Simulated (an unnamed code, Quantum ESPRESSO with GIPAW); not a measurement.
# From a shielding tensor to span, skew and asymmetry: 77Se in Cs2Se

A GIPAW calculation (LDA, plane-wave PAW, Quantum ESPRESSO with GIPAW in a patched development version; no macroscopic shape term) gives this shielding tensor, in ppm and Cartesian axes, for one Se site of Cs2Se (atom 3; bound to Cs6; site symmetry -3m):

```
   1481.02        0.00        0.00
      0.00     1481.02        0.00
      0.00        0.00     1177.82
```

The cell is the P-3m1 form of a database entry, atoms relaxed, static and at 0 K, with no spin-orbit coupling beside its heavy atoms.

**Task.** Find the isotropic shielding, the principal values, span and skew, and the reduced anisotropy and asymmetry.

1. The isotropic value is a third of the trace: (1481.02 + 1481.02 + 1177.82) / 3 = 1380.0 ppm.

2. Line positions depend to first order on the symmetric part alone, (σ + σᵀ)/2, which here differs from the tensor by rounding at most. Less the isotropic value it is

```
    101.07        0.00        0.00
      0.00      101.07        0.00
      0.00        0.00     -202.13
```

3. For this traceless matrix D, let p = tr(D²)/6 = 10214 and q = det(D)/2 = -1032343. With φ = arccos(q / p^(3/2)) / 3 = 60.00°, the eigenvalues are 2√p cos(φ + 120°·m): 101.1, 101.1 and -202.1. So σ11 = 1177.8, σ22 = 1481.0 and σ33 = 1481.0 ppm.

4. Span Ω = σ33 − σ11 = 303.2 ppm. Skew κ = 3(σ_iso − σ22)/Ω = -1.00.

5. In the Haeberlen order, zz is the value farthest from σ_iso (1177.8), yy the nearest (1481.0). The reduced anisotropy is σ_zz − σ_iso = -202.1 ppm and η = (σ_yy − σ_xx)/(σ_zz − σ_iso) = 0.00. η = 0 and κ = ±1 follow from the axis through the site.

6. From the shielding alone, a static powder pattern of a rigid site is 303.2 ppm wide, with its peak 0.0 ppm from the most shielded edge.

Wall times in the study that this comes from, which may hold more runs than are used here (LDA, Cs2Se, 3 atoms, k-mesh 5×5×4, cutoff 55 Ry), all on 2 MPI ranks of Arm Neoverse V2, shared host:

| program | run | wall time |
| --- | --- | --- |
| Quantum ESPRESSO's pw.x | SCF | 1.8 min |
| Quantum ESPRESSO's gipaw.x | NMR shieldings | 9.1 min |

Each time is that of one step. Some steps read the files of earlier runs, which need not all be listed here.

[Banner, clock, file and message-heading lines were taken out of the pw.x and gipaw.x logs.]

[Logs are printed without paths, hosts, clocks, repeated set-up lines and the standing remarks that a program may print on its own settings, such as how far it seeks lower states.]

[Hosts, paths, dates, database ids (printed as entryN), source tags and the programs' standing remarks are cut or masked in the printed files.]

[This study's Quantum ESPRESSO runs used a patched development version (8.0dev).]
